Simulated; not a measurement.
**Formation energy and levels of the vacancy V_N in AlN (F-43m)**

Charge states of V_N in AlN (F-43m), set against the band edges. Model: a cell of 54 host atoms with 1 N taken out.

Method: place-levels on r2SCAN runs: charge-transition levels and formation energies with image-charge correction and potential alignment at the atomic sites; PAW set soft_1.

### Step 1. The starting structure

The cell holds 53 atoms: 27 Al and 26 N. Cell: a = 9.547 Å, b = 9.547 Å, c = 9.547 Å, α = 60.0°, β = 60.0°, γ = 60.0°. It derives from AlN (space group F-43m). Nearest the centre at fractional (0.417, 0.417, 0.417): Al28 at 1.95 Å, Al32 at 1.95 Å, Al44 at 1.95 Å, Al27 at 1.95 Å, N31 at 3.18 Å, N12 at 3.18 Å, N10 at 3.18 Å, N16 at 3.18 Å.

Coordinates:

```xyz
53
Lattice="0.0000 6.7508 6.7508 6.7508 0.0000 6.7508 6.7508 6.7508 0.0000" Properties=species:S:1:pos:R:3 pbc="T T T"
Al    0.0000    0.0000    0.0000
N     1.1251    1.1251    1.1251
Al    2.2503    2.2503    0.0000
N     3.3754    3.3754    1.1251
Al    4.5005    4.5005    0.0000
N     5.6257    5.6257    1.1251
Al    2.2503    0.0000    2.2503
N     3.3754    1.1251    3.3754
Al    4.5005    2.2503    2.2503
N     5.6257    3.3754    3.3754
Al    6.7508    4.5005    2.2503
N     7.8760    5.6257    3.3754
Al    4.5005    0.0000    4.5005
N     5.6257    1.1251    5.6257
Al    6.7508    2.2503    4.5005
N     7.8760    3.3754    5.6257
Al    9.0011    4.5005    4.5005
N    10.1262    5.6257    5.6257
Al    0.0000    2.2503    2.2503
N     1.1251    3.3754    3.3754
Al    2.2503    4.5005    2.2503
N     3.3754    5.6257    3.3754
Al    4.5005    6.7508    2.2503
N     5.6257    7.8760    3.3754
Al    2.2503    2.2503    4.5005
N     3.3754    3.3754    5.6257
Al    4.5005    4.5005    4.5005
Al    6.7508    6.7508    4.5005
N     7.8760    7.8760    5.6257
Al    4.5005    2.2503    6.7508
N     5.6257    3.3754    7.8760
Al    6.7508    4.5005    6.7508
N     7.8760    5.6257    7.8760
Al    9.0011    6.7508    6.7508
N    10.1262    7.8760    7.8760
Al    0.0000    4.5005    4.5005
N     1.1251    5.6257    5.6257
Al    2.2503    6.7508    4.5005
N     3.3754    7.8760    5.6257
Al    4.5005    9.0011    4.5005
N     5.6257   10.1262    5.6257
Al    2.2503    4.5005    6.7508
N     3.3754    5.6257    7.8760
Al    4.5005    6.7508    6.7508
N     5.6257    7.8760    7.8760
Al    6.7508    9.0011    6.7508
N     7.8760   10.1262    7.8760
Al    4.5005    4.5005    9.0011
N     5.6257    5.6257   10.1262
Al    6.7508    6.7508    9.0011
N     7.8760    7.8760   10.1262
Al    9.0011    9.0011    9.0011
N    10.1262   10.1262   10.1262
```

The host's dielectric constants go in as inputs: 4.64 for the electrons alone, 8.51 with the ions, computed on the host (DFPT, PBEsol, on the r2SCAN cell), and a cell off the functional's own equilibrium shifts the ionic part.

The relaxed host is scaled by +3.0 % along all axes; the dielectric constants are those of the unstrained host.

The cell's shortest repeat is 9.5 Å.

### Step 2. The runs of each charge state

Levels follow from differences of total energies between charge states, each relaxed by itself.

Random displacements of about 0.05 Å break the site symmetry at the start, so that the relaxation can reach a distorted minimum if there is one. Forces are taken at one point at (¼, ¼, ¼). The cell holds 1 electron more than the neutral one, with a uniform background that keeps it neutral on the whole.

The sampling was tested on the host first: at the k-points planned (1x1x1 shifted 0.25 0.25 0.25) its energy lies 0.043 eV an atom from the dense-mesh value, so the final energies take a denser sampling.

One of the inputs; charge, spin and start change from state to state.

The input, qm1.relax/input.yaml:

```yaml
crystal:
  lattice:
    - [0.0, 2.25027185, 2.25027185]
    - [2.25027185, 0.0, 2.25027185]
    - [2.25027185, 2.25027185, 0.0]
  atoms:
    - { symbol: Al, position: [0.0, 0.0, 0.0] }
    - { symbol: "N", position: [0.25, 0.25, 0.25] }
  supercell: [3, 3, 3]
  defects: [{ vacancy: 27 }]
total_charge: -1
basis:
  ecutwfc: 500
  xc_grid: 2
hamiltonian:
  xc: r2scan
  pseudopotentials: { kind: paw, paw: { folder: soft_1 } }
kpoints:
  mp_grid: { grid: [1, 1, 1], shift: [0.25, 0.25, 0.25] }
scf:
  occupations: { method: fixed }
  max_iter: 60
output:
  forces: true
  charged_corrections: { epsilon: 4.64, static_epsilon: 8.51 }
relax:
  f_tol: 0.02
  max_steps: 80
  random_displacement: { amplitude: 0.05, seed: 7395 }
checkpoint:
  write: "../qm1.relax.run"
  compress: false
  write_wavefunctions: true
  write_every: 100000
```

Started as:

```bash
dft run input.yaml --threads 4 --pin off --max-ram 7536MiB --backend cpu --events-out ev --progress --plain --runs-dir out
```

The relaxed structure is kept and the sampling changed to a 2×2×2 shifted mesh.

The run of this state that the levels use, under r2SCAN:

The input, qm1.point/input.yaml:

```yaml
crystal:
  checkpoint: "../qm1.relax.run"
  host: checkpoint
total_charge: -1
basis:
  ecutwfc: 500
  xc_grid: 2
hamiltonian:
  xc: r2scan
  pseudopotentials: { kind: paw, paw: { folder: soft_1 } }
kpoints:
  mp_grid: { grid: [2, 2, 2], shift: [0.5, 0.5, 0.5] }
scf:
  occupations: { method: fermi_dirac, width: 0.01 }
  max_iter: 60
output:
  forces: true
  eigenvalues: true
  charged_corrections:
    epsilon: 4.64
    static_epsilon: 8.51
    defect_position: [0.416667, 0.416667, 0.416667]
  eigenstates: { localisation: true }
  populations: true
  band_densities: [{ bands: [v1, v1] }, { bands: [c1, c1] }]
  write_density: true
  write_potential: true
  volumetric_format: npy
checkpoint:
  read: "../qm1.relax.run"
  write: "../qm1.point.run"
  compress: false
  write_wavefunctions: false
  write_every: 100000
```

Relaxations under r2SCAN at one point at (¼, ¼, ¼); times on 4 threads of Arm Neoverse V1, shared host:

```csv
charge,moment (μB),occupations,outcome,steps,largest displacement against the far atoms (Å),time
−1,0,fixed,converged,8,0.21,63 s
0,1,fixed,converged,7,0.12,2.6 min
+1,0,fixed,converged,6,0.13,53 s
+2,1,fixed,converged,6,0.29,2.2 min
+3,0,fixed,converged,7,0.44,74 s
```

Single points under r2SCAN at a 2×2×2 shifted mesh; times on 4 threads of Arm Neoverse V1, shared host:

```csv
charge,moment (μB),occupations,outcome,time
−1,0,fermi-dirac,converged,55 s
0,1,fermi-dirac,converged,2 min
+1,0,fermi-dirac,converged,49 s
+2,1,fermi-dirac,converged,2 min
+3,0,fermi-dirac,converged,46 s
```

Distances (Å) from the ideal centre to the nearest atoms after relaxation with r2SCAN:

```csv
charge,moment (μB),1.,2.,3.,4.,5.,6.
−1,0,Al 1.89,Al 1.93,Al 1.93,Al 1.97,N 3.12,N 3.13
0,1,Al 1.98,Al 1.98,Al 1.99,Al 2.02,N 3.15,N 3.15
+1,0,Al 2.06,Al 2.07,Al 2.07,Al 2.08,N 3.17,N 3.18
+2,1,Al 2.21,Al 2.22,Al 2.23,Al 2.24,N 3.18,N 3.18
+3,0,Al 2.38,Al 2.38,Al 2.38,Al 2.39,N 3.18,N 3.18
```

### Step 3. Levels against the band edges, r2SCAN

A charged cell interacts with its images and the background, and its potential has another zero than the host's. place-levels removes the first by a point-charge model, screened by the static dielectric constant since the ions have relaxed around the charge, and the second by comparing potentials at atoms far from the defect.

The host is a run of the defect-free crystal in the same cutoffs, grids and k-points, so that basis and sampling errors cancel in part in the differences. The host is run in a cell of 2 atoms on a matching mesh. Its band edges are searched through the zone by a band path, so the gap is smaller than, or equal to, that on the mesh. Chemical potentials are energies per atom of N (N2 molecule), run with the same functional and cutoff.

The input, levels.point.yaml:

```yaml
host:
  run: host.point.run
states: [qm1.point.run, q0_M1.point.run, qp1.point.run, qp2_M1.point.run, qp3.point.run]
geometry_from:
  qm1.point.run: qm1.relax.run
  q0_M1.point.run: q0_M1.relax.run
  qp1.point.run: qp1.relax.run
  qp2_M1.point.run: qp2_M1.relax.run
  qp3.point.run: qp3.relax.run
  host.point.run: host.relax.run
chemical_potentials:
  "N":
    energy: -384.814403
    dataset: "<sha256 of the dataset>"
epsilon: 4.64
static_epsilon: 8.51
vertical:
  - { from: qm1.point.run, to: qm1.point_neutral.run }
  - { from: qp1.point.run, to: qp1.point_neutral.run }
  - { from: qp2_M1.point.run, to: qp2_M1.point_neutral.run }
  - { from: qp3.point.run, to: qp3.point_neutral.run }
```

Started as:

```bash
dft place-levels levels.point.yaml -- --threads 4 --pin off --max-ram 7536MiB
```

Numbers of over 12 decimals in the logs are rounded to 6 here.

What it wrote:

```text
[... repeated set-up lines and file paths are left out, and long positions are rounded to six places ...]
(+3/+2) 0.162 eV above the valence edge, 3.678 eV under the conduction edge
(+2/+1) 0.753 eV above the valence edge, 3.087 eV under the conduction edge
(+1/0) 3.512 eV above the valence edge, 0.328 eV under the conduction edge
(0/-1) 4.134 eV above the valence edge, in the conduction band
formation energy of charge +3: +1.778 eV with the Fermi level at the valence edge
formation energy of charge +2: +1.939 eV with the Fermi level at the valence edge
formation energy of charge +1: +2.693 eV with the Fermi level at the valence edge
formation energy of charge 0: +6.204 eV with the Fermi level at the valence edge
formation energy of charge -1: +10.339 eV with the Fermi level at the valence edge
vertical -1 to 0: no energy, since no alignment is typed
  the change from vertical[0].from (qm1.point.run) to vertical[0].to (qm1.point_neutral.run): by its potential at epsilon 4.64 it stands at 0.425 0.425 0.407, with an rms radius of about 2.3 Å (1.3 1.3 1.3 Å across the planes of the cell's vectors); [...]
vertical +1 to 0: no energy, since no alignment is typed
  the change from vertical[1].from (qp1.point.run) to vertical[1].to (qp1.point_neutral.run): by its potential at epsilon 4.64 it stands at 0.409 0.415 0.411, with an rms radius of about 3.2 Å (1.8 1.9 1.8 Å across the planes of the cell's vectors); [...]
vertical +2 to 0: no energy, since no alignment is typed
  the change from vertical[2].from (qp2_M1.point.run) to vertical[2].to (qp2_M1.point_neutral.run): by its potential at epsilon 4.64 it stands at 0.397 0.395 0.396, with an rms radius of about 2.7 Å (1.5 1.5 1.5 Å across the planes of the cell's vectors); [...]
vertical +3 to 0: no energy, since no alignment is typed
  the change from vertical[3].from (qp3.point.run) to vertical[3].to (qp3.point_neutral.run): by its potential at epsilon 4.64 it stands at 0.393 0.394 0.393, with an rms radius of about 2.2 Å (1.2 1.2 1.2 Å across the planes of the cell's vectors); [...]
  edges by r2scan, gap 3.840 eV; the host is sampled to repeats of 19.09 Å
  the defect's cells are sampled to repeats of 19.09 Å, like sampling
  charge +3: -24695.9538 eV with its correction of +1.818 eV, at epsilon 8.51, aligned at sites: -0.2558 eV, mean over 19 atomic sites at or beyond 4.77 Å from the host's site at [0.4168, 0.4168, 0.4168] by the defect at [0.4167, 0.4167, 0.4167], with [...]
  charge +2: -24689.9719 eV with its correction of +0.739 eV, at epsilon 8.51, aligned at sites: -0.2049 eV, mean over 19 atomic sites at or beyond 4.77 Å from the host's site at [0.4168, 0.4168, 0.4168] by the defect at [0.4167, 0.4167, 0.4167], with [...]
  charge +1: -24683.3984 eV with its correction of +0.122 eV, at epsilon 8.51, aligned at sites: -0.1651 eV, mean over 19 atomic sites at or beyond 4.77 Å from the host's site at [0.4168, 0.4168, 0.4168] by the defect at [0.4167, 0.4167, 0.4167], with [...]
  charge 0: +0.000 eV for its dipole among its images, +0.000 omitted
  charge -1: -24664.1117 eV with its correction of +0.357 eV, at epsilon 8.51, aligned at sites: -0.0698 eV, mean over 19 atomic sites at or beyond 4.77 Å from the host's site at [0.4168, 0.4168, 0.4168] by the defect at [0.4167, 0.4167, 0.4167], with [...]
  of states[4] (qp3.point.run): it parts from the run that its charge is read beside by 3 carriers, of which the mean alone is read, by its potential at epsilon 4.64, taken for that of held ions (one typed too small widens it): that is narrow, but one of them [...]
  of states[3] (qp2_M1.point.run): it parts from the run at its places by a charge that spreads by about 1.5 Å along one vector (1.4 Å or more is wide), by its potential at epsilon 4.64, taken for that of held ions (one typed too small widens it), where the [...]
  of states[2] (qp1.point.run): it parts from the run at its places by a charge that spreads by about 1.9 Å along one vector (1.4 Å or more is wide), by its potential at epsilon 4.64, taken for that of held ions (one typed too small widens it), where the cell [...]
  of states[1] (q0_M1.point.run): stability_check_not_made
  of states[0] (qm1.point.run): its alignment with the host at atomic sites is doubtful: the mean over the far sites moves by +0.0621 eV from their farther parts to their nearer, more than 0.05 eV. [...]
  of vertical[0].to (qm1.point_neutral.run): stability_check_not_made
  of vertical[1].from (qp1.point.run): it parts from the run at its places by a charge that spreads by about 1.9 Å along one vector (1.4 Å or more is wide), by its potential at epsilon 4.64, taken for that of held ions (one typed too small widens it), where [...]
  vertical[1].to (qp1.point_neutral.run): levels filled in part (TS 0.001 eV): its energy is of no whole electron's
  of vertical[1].to (qp1.point_neutral.run): its moments are held at its close (magnetization.spin_locking), by a field of 0.007 eV a Bohr magneton, and its energy and levels are of the state that this holds: a run that lets them go can end lower; [...]
  of vertical[2].from (qp2_M1.point.run): stability_check_not_made; [...]
  of vertical[2].to (qp2_M1.point_neutral.run): its moments are held at its close (magnetization.spin_locking), by a field of 0.006 eV a Bohr magneton, and its energy and levels are of the state that this holds: a run that lets them go can end lower; [...]
  of vertical[3].from (qp3.point.run): its displacements don't fall off away from the defect: farther atoms stand 0.013 Å off the host's places. [...]
  of vertical[3].to (qp3.point_neutral.run): its displacements don't fall off away from the defect: farther atoms stand 0.013 Å off the host's places. [...]
```

The job ended after 0.54 s (4 threads of Arm Neoverse V1, shared host).

(Continued in part 2 of 2.)

[Logs are printed without paths, hosts, clocks, repeated set-up lines and the standing remarks that a program may print on its own settings, such as how far it seeks lower states.]

[Hosts, paths, dates, database ids (printed as entryN), source tags and the programs' standing remarks are cut or masked in the printed files.]

[Where a table of states has a column of steps, it counts the stored structures, which are thinned; the runs took as many ionic steps or more.]

[A defect's name tells the site on which it was built; relaxed atoms can leave that site.]

[For some hosts the program warned that the k-mesh of the response run may be too coarse for force constants and the static dielectric constant; such warnings are not shown here.]
